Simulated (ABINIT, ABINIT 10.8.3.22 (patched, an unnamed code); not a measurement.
# Quasiparticle gap of Li3OBr (Pm-3m) in ABINIT

Wanted: ground state, empty states, screening and self-energy for Li3OBr (Pm-3m).

Method: LDA and many-body steps on it, plane waves, in ABINIT 10.8.3.22 (patched build).

## Step 1: Starting point

Symmetry: Pm-3m, No. 221, cubic system. The conventional cell has a = 3.949 Å, b = 3.949 Å, c = 3.949 Å, α = 90.00°, β = 90.00°, γ = 90.00°. Li has 2 O at 1.97 Å and 8 Li at 2.79 Å and 4 Br at 2.79 Å nearest. Br has 12 Li at 2.79 Å nearest. Nearest to O lie 6 Li at 1.97 Å. Farther neighbours and most contacts between anions are not listed.

The cell and positions are those that the Materials Project relaxed with its own functionals (PBE, PBE+U or r2SCAN), kept fixed.

## Step 2: Ground state

This step: ABINIT 10.8.3.22 (patched build); DFT, LDA, plane waves, norm-conserving pseudopotentials.

The ground-state density comes first.

The input, run.abi:

```
acell 3*1.0 Angstrom
rprim 
  3.948643000000 0.000000000000 0.000000000000
  0.000000000000 3.948643000000 0.000000000000
  0.000000000000 0.000000000000 3.948643000000
ntypat 3
znucl 3 35 8
natom 5
typat 1 1 1 2 3
xred 
  0.500000000000 0.000000000000 0.000000000000
  0.000000000000 0.000000000000 0.500000000000
  0.000000000000 0.500000000000 0.000000000000
  0.500000000000 0.500000000000 0.500000000000
  0.000000000000 0.000000000000 0.000000000000
pp_dirpath "pseudos"
pseudos "Li.upf, Br.upf, O.upf"
ecut 36
ngkpt 6 6 6
nshiftk 1
shiftk 0 0 0
kptopt 1
chksymbreak 0
nband 17
occopt 1
tolvrs 1e-10
nstep 60
prtwf 0
optforces 0
optstress 0
indata_prefix "in"
outdata_prefix "out"
tmpdata_prefix "tmp"
```

Run with:

```bash
> abinit run.abi > log
```

Numbers of over 12 decimals in the logs are rounded to 6 here.

What it wrote:

```text
.Version 10.8.3.22 of ABINIT. v10.8.2 released Aug 2026.

 Symmetries : space group Pm -3 m (#221); Bravais cP (primitive cubic)
================================================================================
 Values of the parameters that define the memory need of the present run
     intxc =       0    ionmov =       0      iscf =       7    lmnmax =       6
     lnmax =       6     mgfft =      45  mpssoang =       3    mqgrid =    3001
     natom =       5  nloc_mem =       1    nspden =       1   nspinor =       1
    nsppol =       1      nsym =      48    n1xccc =    2501    ntypat =       3
    occopt =       1   xclevel =       1
-    mband =          17        mffmem =           1         mkmem =          20
       mpw =        4314          nfft =       91125          nkpt =          20
================================================================================
  Rough estimation (10% accuracy) of disk space for files :
================================================================================

--------------------------------------------------------------------------------
------------- Echo of variables that govern the present computation ------------
--------------------------------------------------------------------------------
 -outvars: echo values of preprocessed input variables --------
            acell      1.8897261259E+00  1.8897261259E+00  1.8897261259E+00 Bohr

      chksymbreak           0
             ecut      3.60000000E+01 Hartree
-          fftalg         112

              ixc       -1012
              kpt      0.00000000E+00  0.00000000E+00  0.00000000E+00
                       1.66666667E-01  0.00000000E+00  0.00000000E+00
                       3.33333333E-01  0.00000000E+00  0.00000000E+00
                       5.00000000E-01  0.00000000E+00  0.00000000E+00
                       1.66666667E-01  1.66666667E-01  0.00000000E+00
                       3.33333333E-01  1.66666667E-01  0.00000000E+00
                       5.00000000E-01  1.66666667E-01  0.00000000E+00
                       3.33333333E-01  3.33333333E-01  0.00000000E+00
                       5.00000000E-01  3.33333333E-01  0.00000000E+00
   [... 9 further rows ...]
                       5.00000000E-01  5.00000000E-01  3.33333333E-01
                       5.00000000E-01  5.00000000E-01  5.00000000E-01
         kptrlatt        6    0    0      0    6    0      0    0    6
          kptrlen      4.47711230E+01
P           mkmem          20
            natom           5
            nband          17
            ngfft          45      45      45
             nkpt          20
            nstep          60
             nsym          48
           ntypat           3
              occ      2.000000  2.000000  2.000000  2.000000  2.000000  2.000000
                       2.000000  2.000000  2.000000  2.000000  2.000000  0.000000
                       0.000000  0.000000  0.000000  0.000000  0.000000
        optforces           0
        optstress           0
            prtwf           0
            rprim      3.9486430000E+00  0.0000000000E+00  0.0000000000E+00
[...]
spgroup         221

           tolvrs      1.00000000E-10

             xred      5.0000000000E-01  0.0000000000E+00  0.0000000000E+00
[...]
znucl        3.00000   35.00000    8.00000

================================================================================

 chkinp: Checking input parameters for consistency.

================================================================================
== DATASET  1 ==================================================================
-   mpi_nproc: 1, omp_nthreads: -1 (-1 if OMP is not activated)

--- !DatasetInfo
iteration_state: {dtset: 1, }
dimensions: {natom: 5, nkpt: 20, mband: 17, nsppol: 1, nspinor: 1, nspden: 1, mpw: 4314, }
cutoff_energies: {ecut:  36.0, pawecutdg:  -1.0, }
electrons: {nelect:   2.20000000E+01, charge:   0.00000000E+00, occopt:   1.00000000E+00, tsmear:   1.00000000E-02, }

 Real(R)+Recip(G) space primitive vectors, cartesian coordinates (Bohr,Bohr^-1):
 R(1)=  7.4618538  0.0000000  0.0000000  G(1)=  0.1340150  0.0000000  0.0000000
 R(2)=  0.0000000  7.4618538  0.0000000  G(2)=  0.0000000  0.1340150  0.0000000
 R(3)=  0.0000000  0.0000000  7.4618538  G(3)=  0.0000000  0.0000000  0.1340150
 Unit cell volume ucvol=  4.1547052E+02 bohr^3
 Angles (23,13,12)=  9.00000000E+01  9.00000000E+01  9.00000000E+01 degrees

 getcut: wavevector=  0.0000  0.0000  0.0000  ngfft=  45  45  45
         ecut(hartree)=     36.000   => boxcut(ratio)=   2.18318

--- Pseudopotential description ------------------------------------------------
- Li Generated using ONCVPSP code by D. R. Hamann
-  3.00000   3.00000  180309                  znucl, zion, pspdat
12 -1012 1 -1 1944                            pspcod,pspxc,lmax,lloc,mmax
     nproj     2     2     0
  pspatm : epsatm=    2.61415252
         --- l  ekb(1:nproj) -->
[...]
pspatm: atomic psp has been read  and splines computed

- Br Generated using ONCVPSP code by D. R. Hamann
- 35.00000   7.00000  180309                  znucl, zion, pspdat
12 -1012 2 -1 1084                            pspcod,pspxc,lmax,lloc,mmax
     nproj     2     2     2
  pspatm : epsatm=   10.24179696
         --- l  ekb(1:nproj) -->
[...]
pspatm: atomic psp has been read  and splines computed

- O Generated using ONCVPSP code by D. R. Hamann
-  8.00000   6.00000  201201                  znucl, zion, pspdat
12 -1012 2 -1 926                             pspcod,pspxc,lmax,lloc,mmax
     nproj     2     2     1
  pspatm : epsatm=    6.27558587
         --- l  ekb(1:nproj) -->
[...]
2   -1.033686
 pspatm: atomic psp has been read  and splines computed

   5.35916489E+02                                ecore*ucvol(ha*bohr**3)
--------------------------------------------------------------------------------

_setup2: Arith. and geom. avg. npw (full set) are    4287.375    4287.348

================================================================================

--- !BeginCycle
iteration_state: {dtset: 1, }
solver: {iscf: 7, nstep: 60, nline: 4, wfoptalg: 0, }
tolerances: {tolvrs: 1.00E-10, }

     iter   Etot(hartree)      deltaE(h)  residm     vres2
 ETOT  1  -53.557090427252    -5.356E+01 4.860E-02 1.993E+03
 ETOT  2  -53.314394639113     2.427E-01 6.711E-02 2.213E+03
 ETOT  3  -53.844843766649    -5.304E-01 1.274E-02 2.325E+02
 ETOT  4  -53.884301625635    -3.946E-02 7.927E-03 6.787E+00
 ETOT  5  -53.885492227502    -1.191E-03 7.114E-04 2.228E+00
 ETOT  6  -53.885915415870    -4.232E-04 3.572E-04 1.183E-01
 ETOT  7  -53.885934596440    -1.918E-05 2.416E-03 3.550E-03
 ETOT  8  -53.885935078310    -4.819E-07 4.698E-04 1.374E-05
 ETOT  9  -53.885935079220    -9.108E-10 1.700E-03 6.884E-08
 ETOT 10  -53.885935079230    -9.848E-12 1.205E-04 7.842E-11

 At SCF step   10       vres2   =  7.84E-11 < tolvrs=  1.00E-10 =>converged.

--- !ResultsGS
iteration_state: {dtset: 1, }
comment   : Summary of ground state results
lattice_vectors:
- [  7.4618538,   0.0000000,   0.0000000, ]
- [  0.0000000,   7.4618538,   0.0000000, ]
- [  0.0000000,   0.0000000,   7.4618538, ]
lattice_lengths: [   7.46185,    7.46185,    7.46185, ]
lattice_angles: [ 90.000,  90.000,  90.000, ] # degrees, (23, 13, 12)
lattice_volume:   4.1547052E+02
convergence: {deltae: -9.848E-12, res2:  7.842E-11, residm:  1.205E-04, diffor:  0.000E+00, }
etotal    :  -5.38859351E+01
entropy   :   0.00000000E+00
fermie    :   6.90579911E-02
cartesian_stress_tensor: null
pressure_GPa: null
xred      :
- [  5.0000E-01,   0.0000E+00,   0.0000E+00, Li]
- [  0.0000E+00,   0.0000E+00,   5.0000E-01, Li]
- [  0.0000E+00,   5.0000E-01,   0.0000E+00, Li]
- [  5.0000E-01,   5.0000E-01,   5.0000E-01, Br]
- [  0.0000E+00,   0.0000E+00,   0.0000E+00,  O]
cartesian_forces: null
force_length_stats: {min: null, max: null, mean: null, }

 Integrated electronic density in atomic spheres:
 ------------------------------------------------
 Atom  Sphere_radius  Integrated_density
[...]
================================================================================

 ----iterations are completed or convergence reached----

 Mean square residual over all n,k,spin=   96.331E-08; max=  12.049E-05
 reduced coordinates (array xred) for    5 atoms
       0.500000000000      0.000000000000      0.000000000000
       0.000000000000      0.000000000000      0.500000000000
       0.000000000000      0.500000000000      0.000000000000
       0.500000000000      0.500000000000      0.500000000000
       0.000000000000      0.000000000000      0.000000000000
 rms dE/dt=  0.0000E+00; max dE/dt=  0.0000E+00; dE/dt below (all hartree)
    1       0.000000000000      0.000000000000      0.000000000000
    2       0.000000000000      0.000000000000      0.000000000000
    3       0.000000000000      0.000000000000      0.000000000000
    4       0.000000000000      0.000000000000      0.000000000000
    5       0.000000000000      0.000000000000      0.000000000000

 cartesian coordinates (angstrom) at end:
    1      1.974322     0.000000     0.000000
    2      0.000000     0.000000     1.974322
    3      0.000000     1.974322     0.000000
    4      1.974322     1.974322     1.974322
    5      0.000000     0.000000     0.000000
 length scales=  1.889726125908  1.889726125908  1.889726125908 bohr
              =  1.000000000000  1.000000000000  1.000000000000 angstroms
 prteigrs : about to open file out_EIG
 Fermi (or HOMO) energy (hartree) =   0.06906   Average Vxc (hartree)=  -0.35888
 Eigenvalues (hartree) for nkpt=  20  k points:
 kpt#   1, nband= 17, wtk=  0.00463, kpt=  0.0000  0.0000  0.0000 (reduced coord)
  -1.49886   -1.49642   -1.49642   -0.48496   -0.44944   -0.03981   -0.03981   -0.03981
   0.05381    0.05381    0.05381    0.23300    0.29443    0.29443    0.48905    0.48933
   0.48956
 prteigrs : prtvol=0 or 1, do not print more k-points.

--- !EnergyTerms
iteration_state     : {dtset: 1, }
comment             : Components of total free energy in Hartree
kinetic             :  3.09836151573784E+01
hartree             :  1.13381706022857E+01
xc                  : -1.42078290322073E+01
Ewald energy        : -3.35274929389317E+01
psp_core            :  1.28990256255483E+00
local_psp           : -3.59312771478535E+01
non_local_psp       : -1.38310242824567E+01
total_energy        : -5.38859350792303E+01
total_energy_eV     : -1.46631099266679E+03
band_energy         : -1.08712711814250E+01

== END DATASET(S) ==============================================================
================================================================================

 -outvars: echo values of variables after computation  --------
           etotal     -5.3885935079E+01
            nband          17
             nkpt          20
          spgroup         221
 [... the other variables as echoed above ...]

 Calculation completed.
```

The job ended after 46 s (1 MPI rank of Arm Neoverse V1, shared host; peak memory 0.09 GiB).

Numbers from this step:

```yaml
total_energy: -1466.3110 eV
gap: 4.253 eV
k_of_the_valence_top: 0.5, 0.5, 0
k_of_the_conduction_bottom: 0.5, 0.5, 0
least_direct_gap: 4.253 eV
```

The gap is direct, at (0.500, 0.500, 0.000).

[end of part 1 of 3]

[Paths, hosts, dates, memory and timing lines, banners, echoed tables and standing remarks are left out of the program output.]

[Logs are printed without paths, hosts, clocks, repeated set-up lines and the standing remarks that a program may print on its own settings, such as how far it seeks lower states.]

[Runs of the session that timed out or met a known fault of the program may be left out.]

[Hosts, paths, dates, database ids (printed as entryN), source tags and the programs' standing remarks are cut or masked in the printed files.]

[G0W0 gaps are taken among the corrected bands and points alone; a level outside them can change the order at an edge.]

[Where the unnamed code stands beside ABINIT at settings called matched, ABINIT's density can come from a denser mesh and the files from another edition; pairs whose starting gaps differed by over 0.03 eV were left out, so agreement reads better than it is.]
